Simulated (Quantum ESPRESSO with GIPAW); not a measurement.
# 27Al and 13C NMR of Al4C3, calculated

Wanted: NMR shieldings for each site of Al4C3.

Main program and level: Quantum ESPRESSO with GIPAW 8.0dev (patched build); DFT, PBEsol, plane-wave PAW (pslibrary 1.0.0 recipes), scalar-relativistic, GIPAW; a patched development version of the program.

### 1. The structure

The structure is trigonal, space group R-3m (No. 166). Conventional cell: a = 3.329 Å, b = 3.329 Å, c = 24.980 Å, α = 90.00°, β = 90.00°, γ = 120.00°. Al has 4 C at 1.92 to 2.16 Å nearest. Nearest to Al lie 4 C at 1.95 to 2.17 Å. C has 6 Al at 2.16 Å nearest. C has 5 Al at 1.92 to 2.17 Å nearest. Farther neighbours are not listed.

The cell is an entry of the Crystallography Open Database; it need not be the form that is stable at ambient conditions.

This structure had its atoms relaxed beforehand (DFT, PBEsol, plane-wave PAW (pslibrary 1.0.0 recipes), Quantum ESPRESSO with GIPAW), starting from the database entry, since shieldings follow bond lengths closely.

### 2. The SCF step

The shielding is a linear response of the occupied states, which this run provides. It is converged far beyond what an energy needs, since the response uses the wavefunctions themselves. No empty states are asked for: the response is solved without them. The mesh has a spacing of 0.22 Å⁻¹ at most. The PAW files were made with ld1.x from the pslibrary 1.0.0 recipes, with GIPAW reconstruction switched on.

Contents of scf.in:

```
&control
  calculation = 'scf'
  prefix = 'x'
  outdir = './tmp/'
  pseudo_dir = './'
/
&system
  ibrav = 0
  nat = 7
  ntyp = 2
  ecutwfc = 55
  ecutrho = 330
  nbnd = 12
/
&electrons
  conv_thr = 1.0d-10
  mixing_beta = 0.7
  electron_maxstep = 100
/
ATOMIC_SPECIES
  Al 26.982 Al.pbesol-n-kjpaw_psl.1.0.0-gipaw.UPF
  C 12.011 C.pbesol-n-kjpaw_psl.1.0.0-gipaw.UPF
CELL_PARAMETERS angstrom
  1.66450000 0.96099952 8.32666667
  -1.66450000 0.96099952 8.32666667
  0.00000000 -1.92199905 8.32666667
ATOMIC_POSITIONS crystal
  Al 0.70650358 0.70650358 0.70650358
  Al 0.29349642 0.29349642 0.29349642
  Al 0.87005958 0.87005958 0.87005958
  Al 0.12994042 0.12994042 0.12994042
  C -0.00000000 0.00000000 0.00000000
  C 0.78330344 0.78330344 0.78330344
  C 0.21669656 0.21669656 0.21669656
K_POINTS automatic
  10 10 10 0 0 0
```

Run with:

```bash
mpirun -np 4 pw.x -nk 4 -in scf.in > scf.out
```

Output:

```text
using ibrav=0 with symmetry is DISCOURAGED, use correct ibrav instead

     bravais-lattice index     =            0
     lattice parameter (alat)  =      16.1489  a.u.
     unit-cell volume          =     539.2945 (a.u.)^3
     number of atoms/cell      =            7
     number of atomic types    =            2
     number of electrons       =        24.00
     number of Kohn-Sham states=           12
     kinetic-energy cutoff     =      55.0000  Ry
     charge density cutoff     =     330.0000  Ry
     scf convergence threshold =      1.0E-10
     mixing beta               =       0.7000
     number of iterations used =            8  plain     mixing
     Exchange-correlation= SLA-PW-PSX-PSC
                           (   1   4  10   8   0   0   0)
[...]
Al                3.00    26.98200     Al( 1.00)
     C                 4.00    12.01100     C ( 1.00)

     12 Sym. Ops., with inversion, found
[...]
number of k points=   116

     Number of k-points >= 100: set verbosity='high' to print them.

     Dense  grid:    54607 G-vectors     FFT dimensions: (  96,  96,  96)

     Smooth grid:    29763 G-vectors     FFT dimensions: (  80,  80,  80)

     Check: negative core charge=   -0.000002

     Initial potential from superposition of free atoms

     starting charge      23.9911, renormalised to      24.0000
     Starting wfcs are   28 randomized atomic wfcs

     Self-consistent Calculation

     iteration #  1     ecut=    55.00 Ry     beta= 0.70
     Davidson diagonalization with overlap
     ethr =  1.00E-02,  avg # of iterations =  2.0

     total energy              =    -207.65266580 Ry
     estimated scf accuracy    <       1.82818007 Ry

     iteration #  2     ecut=    55.00 Ry     beta= 0.70
     Davidson diagonalization with overlap
     ethr =  7.62E-03,  avg # of iterations =  3.3

     total energy              =    -208.23211320 Ry
     estimated scf accuracy    <       1.23135832 Ry

     iteration #  3     ecut=    55.00 Ry     beta= 0.70
     Davidson diagonalization with overlap
     ethr =  5.13E-03,  avg # of iterations =  2.6

     total energy              =    -208.41776206 Ry
     estimated scf accuracy    <       0.11676820 Ry

[...]
total energy              =    -208.45774195 Ry
[...]
iteration # 25     ecut=    55.00 Ry     beta= 0.70
     Davidson diagonalization with overlap
     ethr =  6.58E-13,  avg # of iterations =  3.9

     total energy              =    -208.45774195 Ry
     estimated scf accuracy    <          2.1E-10 Ry

     iteration # 26     ecut=    55.00 Ry     beta= 0.70
     Davidson diagonalization with overlap
     ethr =  6.58E-13,  avg # of iterations =  1.9

     End of self-consistent calculation
     [one-electron energies left out]

!    total energy              =    -208.45774195 Ry
     total all-electron energy =     -2166.505724 Ry
     estimated scf accuracy    <          7.4E-11 Ry

     The total energy is the sum of the following terms:
     one-electron contribution =      12.60898213 Ry
     hartree contribution      =       8.53407081 Ry
     xc contribution           =     -24.46533062 Ry
     ewald contribution        =     -52.63770167 Ry
     one-center paw contrib.   =    -152.49776260 Ry

     convergence has been achieved in  26 iterations
[...]
JOB DONE.
```

Run time: 7.1 min. Hardware: 4 MPI ranks of Arm Neoverse V1, shared host; peak memory 1 GiB; 28 min of CPU time.

It converged in 26 cycles to an estimated accuracy of 7e-11 Ry, on 116 irreducible k-points.

### 3. Magnetic response

A uniform field breaks periodicity, so gipaw.x applies it as a wave of small q and takes the limit. It solves for the first-order states, builds the induced current and gets the field at each nucleus by Biot–Savart; the PAW spheres add what the smooth waves miss near the nuclei. pawproj makes the reconstruction use the PAW data sets' own projectors.

Contents of nmr.in:

```
&inputgipaw
  job = 'nmr'
  prefix = 'x'
  tmp_dir = './tmp/'
  restart_mode = 'from_scratch'
  verbosity = 'low'
  q_gipaw = 0.01
  spline_ps = .true.
  conv_threshold = 1.0d-11
  use_nmr_macroscopic_shape = .false.
  pawproj(1) = .true.
  pawproj(2) = .true.
/
```

Run with:

```bash
mpirun -np 4 gipaw.x -in nmr.in > nmr.out
```

Output:

```text
[banner, memory and clock lines left out]
[a note of our patched build left out]

     Parallelizing q-star over 1 images

     IMPORTANT: XC functional enforced from input :
     Exchange-correlation= PBESOL
                           (   1   4  10   8   0   0   0)
     Any further DFT definition will be discarded
     Please, verify this is what you really want

     Check: negative core charge=   -0.000002
[...]
WARNING: some symmetry operations do not permute x, y and z, so the susceptibility and the shape term are
     wrong: all shieldings move alike (in wurtzite BN nosym gave 13 and 6 ppm more at 3 and 6 points an axis).
     Run pw.x with nosym, and raise the mesh until the susceptibility stays

     alpha_pv=     27.4500 eV

     spline_ps is .false., expect some extrapolation errors

     q-space interpolation up to    66.00 Rydberg

     GIPAW job: nmr
     NMR macroscopic correction: no
[...]
Computing the magnetic susceptibility     isolve=0    ethr=  0.1000E-10
     Starting from scratch
     k-point #    1 of   116      pool #  1    cpu time:       1.2
[...]
End of magnetic susceptibility calculation

     f-sum rule (1st term):
           -23.9822          0.0000         -0.0000
            -0.0000        -23.9822         -0.0000
            -0.0000         -0.0000        -23.9605

     f-sum rule (2nd term):
            -0.1256          0.0000         -0.0000
            -0.0000         -0.1256         -0.0000
             0.0000         -0.0000         -0.1249

     f-sum rule (should be   -24.0847):
           -24.1078          0.0000         -0.0000
            -0.0000        -24.1078         -0.0000
            -0.0000         -0.0000        -24.0853

[... susceptibilities left out ...]
     Contributions to the NMR chemical shifts: -------------------------------

     Macroscopic shape contribution in ppm:                    0.00
             0.0000          0.0000          0.0000
             0.0000          0.0000          0.0000
             0.0000          0.0000          0.0000

     Core contribution in ppm:

     Atom  1  Al  pos: ( -0.000000 -0.000000  2.065208)  core sigma:         765.91
     Atom  2  Al  pos: (  0.000000 -0.000000  0.857931)  core sigma:         765.91
     Atom  3  Al  pos: (  0.000000 -0.000000  2.543304)  core sigma:         765.91
     Atom  4  Al  pos: (  0.000000 -0.000000  0.379834)  core sigma:         765.91
     Atom  5  C   pos: (  0.000000  0.000000  0.000000)  core sigma:         199.99
     Atom  6  C   pos: (  0.000000 -0.000000  2.289704)  core sigma:         199.99
     Atom  7  C   pos: ( -0.000000 -0.000000  0.633434)  core sigma:         199.99

     Bare contribution in ppm:

     Atom  1  Al  pos: ( -0.000000 -0.000000  2.065208)  bare sigma:         -18.87
[...]
Atom  2  Al  pos: (  0.000000 -0.000000  0.857931)  bare sigma:         -18.87
[...]
Atom  3  Al  pos: (  0.000000 -0.000000  2.543304)  bare sigma:         -20.12
[...]
Atom  4  Al  pos: (  0.000000 -0.000000  0.379834)  bare sigma:         -20.12
[...]
Atom  5  C   pos: (  0.000000  0.000000  0.000000)  bare sigma:         -23.38
[...]
Atom  6  C   pos: (  0.000000 -0.000000  2.289704)  bare sigma:         -13.38
[...]
Atom  7  C   pos: ( -0.000000 -0.000000  0.633434)  bare sigma:         -13.38
[...]
Diamagnetic contribution in ppm:

     Atom  1  Al  pos: ( -0.000000 -0.000000  2.065208)  dia sigma:           2.28
[...]
Atom  2  Al  pos: (  0.000000 -0.000000  0.857931)  dia sigma:           2.28
[...]
Atom  3  Al  pos: (  0.000000 -0.000000  2.543304)  dia sigma:           2.56
[...]
Atom  4  Al  pos: (  0.000000 -0.000000  0.379834)  dia sigma:           2.56
[...]
Atom  5  C   pos: (  0.000000  0.000000  0.000000)  dia sigma:           4.33
[...]
Atom  6  C   pos: (  0.000000 -0.000000  2.289704)  dia sigma:           4.64
[...]
Atom  7  C   pos: ( -0.000000 -0.000000  0.633434)  dia sigma:           4.64
[...]
Paramagnetic contribution in ppm:

     Atom  1  Al  pos: ( -0.000000 -0.000000  2.065208)  para sigma:        -297.55
[...]
Atom  2  Al  pos: (  0.000000 -0.000000  0.857931)  para sigma:        -297.55
[...]
Atom  3  Al  pos: (  0.000000 -0.000000  2.543304)  para sigma:        -311.02
[...]
Atom  4  Al  pos: (  0.000000 -0.000000  0.379834)  para sigma:        -311.02
[...]
Atom  5  C   pos: (  0.000000  0.000000  0.000000)  para sigma:         -53.46
[...]
Atom  6  C   pos: (  0.000000 -0.000000  2.289704)  para sigma:         -47.27
[...]
Atom  7  C   pos: ( -0.000000 -0.000000  0.633434)  para sigma:         -47.27
[...]
Paramagnetic US occ-occ contribution in ppm:

     Atom  1  Al  pos: ( -0.000000 -0.000000  2.065208)  para_oo sigma:          -0.66
[...]
Atom  2  Al  pos: (  0.000000 -0.000000  0.857931)  para_oo sigma:          -0.66
[...]
Atom  3  Al  pos: (  0.000000 -0.000000  2.543304)  para_oo sigma:          -0.69
[...]
Atom  4  Al  pos: (  0.000000 -0.000000  0.379834)  para_oo sigma:          -0.69
[...]
Atom  5  C   pos: (  0.000000  0.000000  0.000000)  para_oo sigma:          -0.10
[...]
Atom  6  C   pos: (  0.000000 -0.000000  2.289704)  para_oo sigma:          -0.19
[...]
Atom  7  C   pos: ( -0.000000 -0.000000  0.633434)  para_oo sigma:          -0.19
[...]
Paramagnetic US L_R Q_R contribution in ppm:

     Atom  1  Al  pos: ( -0.000000 -0.000000  2.065208)  para_lq sigma:           4.98
[...]
Atom  2  Al  pos: (  0.000000 -0.000000  0.857931)  para_lq sigma:           4.98
[...]
Atom  3  Al  pos: (  0.000000 -0.000000  2.543304)  para_lq sigma:           5.80
[...]
Atom  4  Al  pos: (  0.000000 -0.000000  0.379834)  para_lq sigma:           5.80
[...]
Atom  5  C   pos: (  0.000000  0.000000  0.000000)  para_lq sigma:         -24.78
[...]
Atom  6  C   pos: (  0.000000 -0.000000  2.289704)  para_lq sigma:         -25.45
[...]
Atom  7  C   pos: ( -0.000000 -0.000000  0.633434)  para_lq sigma:         -25.45
[...]
Total NMR chemical shifts in ppm: ---------------------------------------
     (adopting the Simpson convention for anisotropy and asymmetry)-----------

     Atom  1  Al  pos: ( -0.000000 -0.000000  2.065208)  Total sigma:         456.09
           421.1535          0.0000          0.0000
            -0.0000        421.1535         -0.0000
            -0.0000         -0.0000        525.9682

     Al      1    anisotropy:    104.81    eta:    0.0000
[...]
Atom  2  Al  pos: (  0.000000 -0.000000  0.857931)  Total sigma:         456.09
[... its tensor is left out ...]
     Atom  3  Al  pos: (  0.000000 -0.000000  2.543304)  Total sigma:         442.45
           462.5047         -0.0000         -0.0000
             0.0000        462.5047         -0.0000
             0.0000         -0.0000        402.3512

     Al      3    anisotropy:    -60.15    eta:    0.0000
[...]
Atom  4  Al  pos: (  0.000000 -0.000000  0.379834)  Total sigma:         442.45
[... its tensor is left out ...]
     Atom  5  C   pos: (  0.000000  0.000000  0.000000)  Total sigma:         102.59
            90.3949         -0.0000         -0.0000
             0.0000         90.3949         -0.0000
            -0.0000         -0.0000        126.9797

     C       5    anisotropy:     36.58    eta:    0.0000
[...]
Atom  6  C   pos: (  0.000000 -0.000000  2.289704)  Total sigma:         118.34
           117.7545         -0.0000          0.0000
            -0.0000        117.7545         -0.0000
            -0.0000         -0.0000        119.5057

     C       6    anisotropy:      1.75    eta:    0.0000
[...]
Atom  7  C   pos: ( -0.000000 -0.000000  0.633434)  Total sigma:         118.34
[... its tensor is left out ...]
```

It took 53 min on 4 MPI ranks; peak memory 0.83 GiB.

The f-sum rule is met to 0.023 of 24.1 (0.10 %). Converged shieldings require that this miss be small, but a small miss does not prove them. gipaw.x warns that with these symmetry operations the susceptibility and the shape term are unreliable; the other terms are not touched.

From the symmetric part of each tensor, with principal values σ11 ≤ σ22 ≤ σ33: σ_iso is their mean, the span is σ33 − σ11 and the skew 3(σ_iso − σ22)/span. (gipaw.x prints an anisotropy in another convention.)

| site | atom no. | atoms in cell | σ_iso (ppm) | span (ppm) | skew |
| --- | --- | --- | --- | --- | --- |
| Al(1) | 1 | 2 | 456.1 | 104.8 | 1.00 |
| Al(2) | 3 | 2 | 442.5 | 60.2 | -1.00 |
| C(1) | 5 | 1 | 102.6 | 36.6 | 1.00 |
| C(2) | 6 | 2 | 118.3 | 1.8 | 1.00 |

The macroscopic shape term is switched off. For a spherical sample the valence susceptibility of this run would add about 6 ppm to every site, a rough estimate, since the susceptibility converges slowly and lacks part of the PAW terms, above all in hexagonal and trigonal cells. Differences within the crystal don't depend on it, but shieldings of different compounds can't be compared to better than a few ppm without it.

An axis of order three or more runs through Al(1), Al(2), C(1) and C(2), so two principal values coincide and the skew is ±1. In this run the largest span is that of Al(1) (site symmetry 3m), with principal values 421.2, 421.2 and 526.0 ppm.

How the isotropic values are made up (ppm). The core part is that of the free atom's core; bare is the current of the smooth valence states; the last two are what the PAW spheres add to the diamagnetic and the paramagnetic current:

| site | core | bare | reconstruction, dia | reconstruction, para |
| --- | --- | --- | --- | --- |
| Al(1) | 765.9 | -18.9 | 2.3 | -293.2 |
| Al(2) | 765.9 | -20.1 | 2.6 | -305.9 |
| C(1) | 200.0 | -23.4 | 4.3 | -78.3 |
| C(2) | 200.0 | -13.4 | 4.6 | -72.9 |

27Al also has a quadrupolar coupling here. It is not given: on PAW files the efg job of this gipaw.x leaves out the augmentation charge of neighbouring atoms and can miss by tens of per cent.

### 4. From shieldings to shifts

A shielding is counted from the bare nucleus and a shift from a reference compound, with the opposite sign. A fitted line does better than one reference, as its slope takes up part of the functional's error.

Reference lines, from the same functional and files: 27Al bound to N, or without O or F neighbours: δ = (541.4 − σ) / 0.839, zero at aqueous Al3+, fitted to 4 measured values, from AlCl3, AlN, AlP and KAlH4, with a scatter of 2.1 ppm r.m.s., with σ taken with the shape term of a sphere (6.2 ppm here); 13C: δ = (162.2 − σ), zero at TMS, fitted to 5 measured values, from C, Li2CO3, MgCO3, Na2CO3 and SiC, with a scatter of 0.85 ppm r.m.s., on σ without the shape term. Kinds of site that fitted badly were split off after the misses were seen, so the scatter is that of the points kept.

Covalently bonded atoms count as neighbours within 1.18 times the sum of their radii. Otherwise a cation's neighbours lie within 1.2 times its shortest bond (1.3 for large cations, each anion's radius taken off where they differ), and an anion's are the cations that count it.

| site | atom no. | atoms in cell | surroundings | bonds (Å) | δ_iso (ppm) |
| --- | --- | --- | --- | --- | --- |
| Al(1) | 1 | 2 | AlC4 | 1.92 to 2.16 | 94.3 |
| Al(2) | 3 | 2 | AlC4 | 1.95 to 2.17 | 110.6 |
| C(1) | 5 | 1 | CAl6 | 2.164 | 59.7 |
| C(2) | 6 | 2 | CAl5 | 1.92 to 2.17 | 43.9 |

The 2 Al sites spread over 13.6 ppm in shielding, from Al(2) (least shielded) to Al(1). By surroundings the C shifts are 5-coordinate: 43.9; 6-coordinate: 59.7 ppm.

Simulated spectrum: 13C static powder, 18.8 T (201.3 MHz), lines broadened by 0.8 ppm; rigid lattice, with dipolar and J couplings left out.

```csv
δ (ppm),intensity
76.5,0.00
75.1,0.00
73.7,0.00
72.2,0.03
71.6,0.11
70.9,0.07
69.5,0.04
68.1,0.04
66.8,0.03
65.3,0.03
63.9,0.02
62.6,0.02
61.2,0.02
59.8,0.02
58.3,0.02
57.0,0.02
55.6,0.02
54.2,0.02
52.9,0.02
51.4,0.01
50.0,0.01
48.7,0.01
47.3,0.02
45.8,0.03
44.4,0.93
44.2,1.00
43.1,0.47
41.7,0.03
40.3,0.02
38.9,0.01
37.5,0.01
36.1,0.01
34.8,0.00
33.3,0.00
31.9,0.00
30.6,0.00
```

Most prominent maxima (ppm: height): 44.2: 1.00.

### 5. Results

```json
{
  "27Al shift": "110.6, 94.3 ppm",
  "13C shift": "59.7, 43.9 ppm"
}
```

What this shows: 27Al has 2 sites, in the ratio 1:1: Al(2) (AlC4) at a shift of 110.6 and Al(1) (AlC4) at a shift of 94.3 ppm. 13C has 2 sites, in the ratio 1:2: C(1) (CAl6) at a shift of 59.7 and C(2) (CAl5) at a shift of 43.9 ppm. No sound run at another cutoff or mesh is at hand, so convergence rests on the f-sum rule and on experience with these files. This build of gipaw.x prints that it is not audited and that its numbers are no references by themselves. It also reports spline_ps as false although the input sets it; why was not traced. The sphere term behind these shifts is unreliable in hexagonal and trigonal cells, by up to a few ppm.

[Banner, clock, file and message-heading lines were taken out of the pw.x and gipaw.x logs.]

[Logs are printed without paths, hosts, clocks, repeated set-up lines and the standing remarks that a program may print on its own settings, such as how far it seeks lower states.]

[Hosts, paths, dates, database ids (printed as entryN), source tags and the programs' standing remarks are cut or masked in the printed files.]

[Where no reference line passes its bar on scatter, no shift is given, so a measured shift of this compound may stand uncompared.]
